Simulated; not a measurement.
# Effective band structure of HoGa3, part 2 of 2

Wanted: the spectral function A(k,E) of HoGa3 along the parent's path. Spin–orbit coupling is left out of the bands unless a step names it.

DFT, LDA+U, plane-wave PAW, default files, scalar-relativistic.

So far: The structure; Effective bands.

In doubt: a part-filled 4f shell, where there is one, can sit in one of many states, so energies may not be the lowest and differences between runs may mislead.

## (2) Effective bands (continued)

Peaks of A(k,E) at the labelled points: for each region the eleven nearest the zero at most, each over 6 % of that point's highest, and the highest may be left out; weight and spread sum the levels within three half widths or 0.3 eV, so near peaks share levels. Peaks of the spectral function, the first 40 of 50 rows:

| point | weight on | E (eV) | A (1/eV) | weight near the peak | rms spread of levels (eV) |
| --- | --- | --- | --- | --- | --- |
| Γ | total | -8.66 | 2.197 | 1.01 | 0.011 |
| Γ | total | -7.92 | 1.657 | 0.737 | 0 |
| Γ | total | -5.6 | 1.56 | 0.73 | 0 |
| Γ | total | -3.52 | 0.169 | 0.074 | 0.031 |
| Γ | total | -1.4 | 0.537 | 0.245 | 0.002 |
| Γ | total | 0.9 | 2.133 | 0.999 | 0.003 |
| Γ | total | 2.44 | 1.382 | 1.097 | 0.189 |
| Γ | total | 2.82 | 1.355 | 1.243 | 0.256 |
| X | total | -8.66 | 2.175 | 0.997 | 0.011 |
| X | total | -7.92 | 1.697 | 0.754 | 0 |
| X | total | -5.6 | 1.634 | 0.757 | 0 |
| X | total | -3.52 | 2.7 | 1.309 | 0.031 |
| X | total | -1.4 | 4.1 | 1.918 | 0.002 |
| X | total | 0.9 | 2.168 | 1 | 0.003 |
| X | total | 2.44 | 2.043 | 1.634 | 0.189 |
| X | total | 2.82 | 2.185 | 2.252 | 0.301 |
| X | total | 3.16 | 1.478 | 1.44 | 0.191 |
| U | total | -8.66 | 2.174 | 0.995 | 0.009 |
| U | total | -7.92 | 1.691 | 0.754 | 0.011 |
| U | total | -5.62 | 1.535 | 0.776 | 0.099 |
| U | total | -4.88 | 1.22 | 0.667 | 0.11 |
| U | total | -1.26 | 5.42 | 2.832 | 0.059 |
| U | total | -0.56 | 2.313 | 0.948 | 0.008 |
| U | total | 0.86 | 1.964 | 1.082 | 0.116 |
| U | total | 3.14 | 1.222 | 0.925 | 0.196 |
| U | total | 3.52 | 1.244 | 1.545 | 0.325 |
| K | total | -8.66 | 2.174 | 0.995 | 0.009 |
| K | total | -7.92 | 1.691 | 0.754 | 0.011 |
| K | total | -5.62 | 1.535 | 0.776 | 0.099 |
| K | total | -4.88 | 1.22 | 0.667 | 0.11 |
| K | total | -1.26 | 5.42 | 2.832 | 0.059 |
| K | total | -0.56 | 2.313 | 0.948 | 0.008 |
| K | total | 0.86 | 1.964 | 1.082 | 0.116 |
| K | total | 3.14 | 1.222 | 0.925 | 0.196 |
| K | total | 3.52 | 1.244 | 1.545 | 0.325 |
| L | total | -8.66 | 2.194 | 1 | 0.005 |
| L | total | -7.9 | 1.697 | 0.75 | 0 |
| L | total | -5.74 | 3.794 | 2.25 | 0.093 |
| L | total | -3.92 | 1.067 | 0.5 | 0.036 |
| L | total | -2.14 | 2.847 | 1.5 | 0.054 |

The DOS has structure finer than the step of the table below, so its rows give means over 2 eV, whole bins alone (the curve runs from -25.7 to 4.08 eV). Peaks (eV: height): total -14.7: 131, -8.6: 37.1, -7.9: 29.2, 0.9: 26.2; Ho 4f -8.6: 36.3, -7.9: 28.0, -5.5: 12.9, 0.9: 24.6; Ga 4p -1.5: 1.97, -0.1: 1.03, 0.6: 1.09, 2.9: 1.11; Ga 4s -7.9: 0.498, -5.7: 1.12, -5.4: 0.778, -0.1: 0.388; Ho 5d -5.7: 0.484, -1.4: 1.17, 0.6: 0.627, 3.4: 1.60.

* holds the states left over by the projection beside any projected weight of its own. Table of DOS by E, zero at the Fermi level; means over each step; 7 of 9 lines; values in states/eV/cell:

| E (eV) | total | Ho 4f | Ga 4p | Ga 4s | Ho 5d | Ho 6s | Ho 6p* |
| --- | --- | --- | --- | --- | --- | --- | --- |
| -24 | 2.14 | 0 | 0.0494 | 0.00788 | 0.00364 | 8.3e-4 | 0 |
| -22 | 0.857 | 0 | 0.0185 | 0.00226 | 0.00125 | 2.8e-4 | 0 |
| -20 | 0 | 0 | 0 | 0 | 0 | 0 | 0 |
| -18 | 0 | 0 | 0 | 0 | 0 | 0 | 0 |
| -16 | 0.124 | 0 | 1.6e-4 | 1.1e-4 | 1.9e-4 | 2.8e-5 | 1.1e-5 |
| -14 | 14.9 | 0.00252 | 0.0198 | 0.00733 | 0.0215 | 0.00307 | 0.00408 |
| -12 | 0 | 0 | 0 | 0 | 0 | 0 | 0 |
| -10 | 0.219 | 0.00332 | 0.0522 | 0.109 | 0.00926 | 0.0418 | 0.00287 |
| -8 | 4.28 | 3.48 | 0.253 | 0.361 | 0.125 | 0.0343 | 0.0260 |
| -6 | 2.75 | 1.48 | 0.345 | 0.626 | 0.247 | 0.0268 | 0.0214 |
| -4 | 0.918 | 0.0258 | 0.307 | 0.342 | 0.215 | 0.0154 | 0.00856 |
| -2 | 2.03 | 0.00835 | 1.26 | 0.117 | 0.576 | 0.0293 | 0.0284 |
| 0 | 3.33 | 1.79 | 0.781 | 0.212 | 0.501 | 0.0164 | 0.0228 |
| 2 | 2.16 | 0.201 | 0.868 | 0.266 | 0.701 | 0.0592 | 0.0590 |

Simulated valence spectra by photon energy, shown to 13 eV, since a deeper line would dwarf them at some energies; the 100 % can be that line's tail at the edge; this run's widths, added to any smearing of the DOS itself: Gaussian 0.45 eV, Lorentzian 0.1 eV plus 0.05 an eV of depth. Intensity against binding energy, zero at the Fermi level; values in % of the maximum within 13 eV:

| binding energy (eV) | 21.2 eV | 40.8 eV | 100 eV | 1486.7 eV | 5950 eV |
| --- | --- | --- | --- | --- | --- |
| -1 | 1.46 | 1.26 | 0.825 | 0.563 | 1.37 |
| 0 | 34.1 | 15.2 | 2.97 | 4.21 | 18.0 |
| 1 | 75.2 | 29.6 | 3.36 | 5.91 | 23.4 |
| 2 | 63.5 | 22.7 | 3.44 | 5.86 | 24.2 |
| 3 | 30.8 | 12.9 | 3.50 | 4.62 | 20.4 |
| 4 | 21.4 | 13.9 | 5.49 | 6.24 | 26.3 |
| 5 | 31.5 | 33.5 | 23.2 | 24.5 | 51.4 |
| 6 | 36.7 | 48.2 | 37.9 | 39.5 | 70.0 |
| 7 | 20.4 | 21.9 | 16.1 | 16.2 | 33.5 |
| 8 | 39.1 | 89.1 | 86.5 | 87.0 | 87.6 |
| 9 | 23.3 | 58.8 | 59.0 | 58.0 | 59.5 |
| 10 | 3.88 | 10.1 | 11.9 | 8.51 | 14.1 |
| 11 | 1.29 | 6.76 | 11.1 | 5.02 | 6.32 |
| 12 | - | 8.55 | 17.7 | 6.09 | 6.54 |

Maxima picked by a test of local sharpness, so broad peaks and shoulders can be missing; peaks within 0.45 eV of a curve's cut are left out. Valence peaks, by row:

| photon energy (eV) | binding energy (eV) | height (% of the maximum within 13 eV) | main shell | its share (%) |
| --- | --- | --- | --- | --- |
| 21.2 | 8.55 | 38.71 | Ho 4f | 73.36 |
| 21.2 | 7.95 | 39.48 | Ho 4f | 62.73 |
| 21.2 | 5.6 | 50.5 | Ho 5d | 42.71 |
| 21.2 | 1.45 | 100 | Ho 5d | 67.28 |
| 40.8 | 24.05 | 231.5 | Ho 5p | 99.63 |
| 40.8 | 23.1 | 238.9 | Ho 5p | 99.57 |
| 40.8 | 14.75 | 222.1 | Ga 3d | 98.33 |
| 40.8 | 8.6 | 100 | Ho 4f | 92.72 |
| 40.8 | 8 | 89.57 | Ho 4f | 89.78 |
| 40.8 | 5.6 | 86.11 | Ho 4f | 80.13 |
| 40.8 | 1.4 | 37.68 | Ho 5d | 84.03 |
| 100 | 14.75 | 599.5 | Ga 3d | 99.9 |
| 100 | 8.6 | 100 | Ho 4f | 95.42 |
| 100 | 8 | 87.03 | Ho 4f | 95.1 |
| 100 | 5.6 | 75.55 | Ho 4f | 93.99 |
| 100 | 1.5 | 4.05 | Ho 5d | 28.76 |
| 1487 | 24.05 | 26.27 | Ho 5p | 97.7 |
| 1487 | 23.1 | 27.2 | Ho 5p | 97.32 |
| 1487 | 14.75 | 172.4 | Ga 3d | 99.46 |
| 1487 | 8.6 | 100 | Ho 4f | 96.62 |
| 1487 | 8 | 87.51 | Ho 4f | 95.76 |
| 1487 | 5.6 | 77.85 | Ho 4f | 92.35 |
| 1487 | 1.5 | 7.664 | Ho 5d | 42.34 |
| 1487 | 0.25 | 5.854 | Ho 5d | 32.53 |
| 5950 | 24.05 | 312.9 | Ho 5p | 99.69 |
| 5950 | 23.1 | 322.8 | Ho 5p | 99.65 |
| 5950 | 14.75 | 125.4 | Ga 3d | 96.32 |
| 5950 | 8.6 | 94.35 | Ho 4f | 76.71 |
| 5950 | 8 | 87.94 | Ho 4f | 71.38 |
| 5950 | 5.6 | 100 | Ho 4f | 53.85 |
| 5950 | 1.5 | 30.7 | Ho 5d | 45.79 |
| 5950 | 0.25 | 25.75 | Ga 4s | 44.01 |

Shapes are the site's partial DOS without matrix elements, which overweights lines from ligand s bands. Table of intensity by emission energy less the core level's binding energy, zero at the Fermi level; read off at these points; values in % of the unpolarised maximum:

| emission energy less the core level's binding energy (eV) | Ga K-beta valence | Ga L3-N1 |
| --- | --- | --- |
| -25.0 | 2.30 | 0.698 |
| -24.0 | 3.27 | 1.10 |
| -23.0 | 3.33 | 1.17 |
| -22.0 | 2.39 | 0.776 |
| -21.0 | 1.65 | 0.612 |
| -20.0 | 1.36 | 0.611 |
| -19.0 | 1.31 | 0.677 |
| -18.0 | 1.40 | 0.796 |
| -17.0 | 1.64 | 0.992 |
| -16.0 | 2.14 | 1.38 |
| -15.0 | 2.94 | 2.35 |
| -14.0 | 3.11 | 2.33 |
| -13.0 | 3.33 | 2.73 |
| -12.0 | 4.26 | 4.09 |
| -11.0 | 6.38 | 7.82 |
| -10.0 | 11.1 | 21.1 |
| -9.0 | 18.6 | 41.5 |
| -8.0 | 25.5 | 56.7 |
| -7.0 | 30.4 | 61.7 |
| -6.0 | 35.8 | 95.6 |
| -5.7 | 36.8 | 99.9 |
| -5.0 | 38.2 | 84.8 |
| -4.0 | 44.8 | 57.1 |
| -3.0 | 67.6 | 35.5 |
| -2.0 | 95.8 | 23.9 |
| -1.6 | 99.9 | 21.0 |
| -1.0 | 88.6 | 18.4 |
| 0.0 | 51.6 | 20.0 |
| 1.0 | 22.3 | 4.56 |

Sums over each group's atoms; left-over states aren't shared out by site. Site centres, by row:

| group | element | shell | occupied states | centre of occupied part (eV) | centre up to the window's top (eV) |
| --- | --- | --- | --- | --- | --- |
| Ho1 | Ho | 6s | 0.3186 | -6.571 | -1.908 |
| Ho1 | Ho | 5p | 5.822 | -23.58 | -23.58 |
| Ho1 | Ho | 5d | 2.993 | -3.288 | 0.004415 |
| Ho1 | Ho | 4f | 10.03 | -7.469 | -5.115 |
| Ga2 | Ga | 4s | 3.321 | -5.814 | -3.579 |
| Ga2 | Ga | 4p | 5.42 | -3.744 | -1.393 |
| Ga2 | Ga | 3d | 29.95 | -14.72 | -14.71 |

Window up to 4.1 eV. Shell moments, by row:

| element | shell | occupied states an atom | centre of occupied part (eV) | rms width of occupied part (eV) | centre up to the window's top (eV) | rms width up to the window's top (eV) |
| --- | --- | --- | --- | --- | --- | --- |
| Ho | 6s | 0.3186 | -6.571 | 3.553 | -1.908 | 5.392 |
| Ho | 5p | 5.822 | -23.58 | 0.596 | -23.58 | 0.596 |
| Ho | 6p* | 0.2011 | -5.15 | 3.49 | -0.3224 | 4.555 |
| Ho | 5d | 2.993 | -3.288 | 3.013 | 0.004415 | 3.701 |
| Ho | 4f | 10.03 | -7.469 | 1.407 | -5.115 | 3.94 |
| Ga | 4s | 1.107 | -5.814 | 2.753 | -3.579 | 4.382 |
| Ga | 4p | 1.807 | -3.744 | 4.141 | -1.393 | 4.397 |
| Ga | 3d | 9.984 | -14.72 | 0.532 | -14.71 | 0.7681 |

Table of broadened DOS, unweighted empty DOS by E, zero at the Fermi level; read off at these points:

| E (eV) | broadened DOS, unweighted empty DOS (states/eV/cell) |
| --- | --- |
| -0.93 | 1.4e-5 |
| -0.72 | 6.2e-4 |
| -0.53 | 0.0117 |
| -0.33 | 0.0996 |
| -0.12 | 0.396 |
| -0.03 | 0.617 |
| 0.07 | 0.850 |
| 0.38 | 2.09 |
| 0.57 | 4.70 |
| 0.78 | 7.81 |
| 0.88 | 8.17 |
| 0.97 | 7.36 |
| 1.18 | 4.17 |
| 1.38 | 2.15 |
| 1.57 | 1.62 |
| 1.77 | 1.71 |
| 1.98 | 1.91 |
| 2.17 | 1.98 |
| 2.48 | 2.25 |
| 2.67 | 2.60 |
| 2.88 | 2.94 |
| 3.08 | 3.16 |
| 3.27 | 3.18 |
| 3.48 | 3.08 |

The spectra weight each projected shell by its atomic cross section (Dirac–Hartree–Slater) and angular factor, for linear light with the analyser at 0° from the polarisation. Broadening, on top of any smearing of the DOS itself: a Gaussian of 0.45 eV and a Lorentzian of 0.1 eV plus 0.05 times the binding energy (full widths), Fermi edge at 77 K. Curves are cut 10 eV under the photon energy, above any shell that the free atom's threshold puts out of reach, or at the lower edge of the window: 11.2 eV at 21.2 eV, 25.8 eV at 40.8 eV, 25.8 eV at 100 eV, 25.8 eV at 1486.7 eV and 25.8 eV at 5950 eV. A star in tables and legends marks shells that hold the states left over by the projection (0.1 % of the filled ones), a stand-in for orbitals that the files don't project on. Dipole terms alone, which is rough above 3 keV; no background, satellites or final-state effects.

Share of each shell in the spectrum's area (%), by photon energy:

| shell | 21.2 eV | 40.8 eV | 100 eV | 1486.7 eV | 5950 eV |
| --- | --- | --- | --- | --- | --- |
| Ho 5p | 0.0 | 52.2 | 1.1 | 13.7 | 62.5 |
| Ho 5d | 54.7 | 7.0 | 0.3 | 1.7 | 2.8 |
| Ho 4f | 17.8 | 15.4 | 19.7 | 37.9 | 10.6 |
| Ga 4s | 0.4 | 1.6 | 0.8 | 2.8 | 10.6 |
| Ga 4p | 26.7 | 0.9 | 0.2 | 1.4 | 1.8 |
| Ga 3d | 0.0 | 22.9 | 77.9 | 42.4 | 11.2 |

Cross sections used, in Mb an electron:

| shell | 21.2 eV | 40.8 eV | 100 eV | 1486.7 eV | 5950 eV |
| --- | --- | --- | --- | --- | --- |
| Ho 5p | - | 1.4 | 0.063 | 0.0019 | 1.3e-4 |
| Ho 5d | 2.3 | 0.48 | 0.016 | 5.1e-4 | 1.3e-5 |
| Ho 4f | 0.13 | 0.36 | 0.65 | 0.0038 | 1.9e-5 |
| Ga 4s | 0.0091 | 0.067 | 0.038 | 5.8e-4 | 3.3e-5 |
| Ga 4p | 0.35 | 0.035 | 0.0097 | 2.1e-4 | 5.0e-6 |
| Ga 3d | - | 0.40 | 0.81 | 0.0015 | 7.6e-6 |

States with weight above 0.08 nearest the zero at Γ of the zone, within the window kept, -9.0 to 3.6 eV (levels that the program groups as degenerate share a row):

| E (eV) | weight, total | spin |
| --- | --- | --- |
| -8.66 | 0.75 | up |
| -8.64 | 0.26 | up |
| -7.92 | 0.74 | up |
| -5.59 | 0.73 | down |
| -1.40 | 0.13 | down |
| -1.40 | 0.12 | up |
| 0.89 | 0.74 | down |
| 0.90 | 0.26 | down |
| 2.44 | 0.56 | up |
| 2.82 | 0.54 | down |

States with weight above 0.08 nearest the zero at X of the zone, within the window kept, -9.0 to 3.6 eV (levels that the program groups as degenerate share a row):

| E (eV) | weight, total | spin |
| --- | --- | --- |
| -3.55 | 0.65 | up |
| -3.48 | 0.66 | down |
| -1.40 | 0.96 | down |
| -1.40 | 0.96 | up |
| 0.89 | 0.75 | down |
| 0.90 | 0.25 | down |
| 2.44 | 0.81 | up |
| 2.82 | 0.82 | down |
| 3.14 | 0.31 | up |
| 3.26 | 0.31 | down |

States with weight above 0.08 nearest the zero at U of the zone, within the window kept, -9.0 to 3.6 eV (levels that the program groups as degenerate share a row):

| E (eV) | weight, total | spin |
| --- | --- | --- |
| -1.29 | 0.69 | up |
| -1.24 | 0.73 | down |
| -1.16 | 0.69 | down |
| -0.56 | 0.48 | up |
| -0.54 | 0.46 | down |
| 0.61 | 0.09 | down |
| 0.81 | 0.24 | down |
| 0.86 | 0.26 | down |
| 0.89 | 0.24 | down |
| 0.94 | 0.21 | down |

States with weight above 0.08 nearest the zero at K of the zone, within the window kept, -9.0 to 3.6 eV (levels that the program groups as degenerate share a row):

| E (eV) | weight, total | spin |
| --- | --- | --- |
| -1.29 | 0.69 | up |
| -1.24 | 0.73 | down |
| -1.16 | 0.69 | down |
| -0.56 | 0.48 | up |
| -0.54 | 0.46 | down |
| 0.61 | 0.09 | down |
| 0.81 | 0.24 | down |
| 0.86 | 0.26 | down |
| 0.89 | 0.24 | down |
| 0.94 | 0.21 | down |

At this lattice the functional leaves a pressure of -5.5 GPa, which narrows the bands against the functional's own equilibrium. At the Fermi level the DOS is 1.88 states/eV a cell, and on the broadened curves Ga 4p holds 46 % of the total there.

## (3) Results

- least gap of the main run, on its meshes and path: under 0.05 eV or none
- weight of the stored levels near the edges (6 eV each way at most) held by levels of under half a state: 74 %, in 19.8 levels a point
- strongest listed peak within 13 eV of the zero, at 1486.7 eV: 8.6 eV binding, mostly Ho 4f
- strongest listed peak within 13 eV of the zero, at 21.2 eV: 1.4 eV binding, mostly Ho 5d
- Ho 4f centre of the filled part: -7.47 eV (10.0 states an atom)

In HoGa3, 3 % of the unfolded weight of the stored levels near the edges (6 eV each way at most) lies in levels of weight 0.8 or more, which follow one band of the small cell, and 74 % in levels under 0.5; close or degenerate levels can share a band's weight without a visible splitting, and the cell has no clear gap on its mesh. At 21.2 eV the valence spectrum has its highest listed peaks within 10.8 eV at 1.4 eV (Ho 5d), 5.6 eV (mixed, Ho 5d leading), 8.0 eV (Ho 4f) and 8.6 eV (Ho 4f). At 1486.7 eV the valence spectrum has its highest listed peaks within 13 eV at 5.6 eV (Ho 4f), 8.0 eV (Ho 4f) and 8.6 eV (Ho 4f), and the deeper Ga 3d line at 14.8 eV is higher still (without the spin–orbit splitting that a measurement shows). The shell named is the one with most of the intensity, cross sections included, not always the one with most states there. The state is magnetic, reached from one typed start; no other magnetic start was tried. Band theory can't give the multiplets or the screened and unscreened peaks that open f shells show in photoemission, so the f part is a rough guide. Spin–orbit coupling is left out, which matters for the heavy atoms here. The small cell is a construct: the lattice that results if the sites told apart by the superstructure are taken as alike. No such crystal need exist. Point labels of the unfolded spectra are those of the small cell's ideal zone; band tables of other cells use their own zones, and a strained cell shifts the points a little. In an ordered cell, fractional weights come from the new period, which folds the small cell's bands onto each other and mixes them.

The run (SCF, states at listed k-points, bands and DOS, LDA+U, spin-polarised, HoGa3, 4 atoms, k-mesh 8×8×8, cutoff 420 eV, dense mesh 12×12×12) took 45 s on 4 threads of Intel Xeon Platinum 8259CL at 2.50GHz (Skylake/Cascade Lake), shared host.

[Hosts, paths, dates, database ids (printed as entryN), source tags and the programs' standing remarks are cut or masked in the printed files.]

[Maps of the electrostatic potential energy from the program leave out the sawtooth potential of an applied field or a dipole correction, so their vacuum need not be flat; work functions include it.]
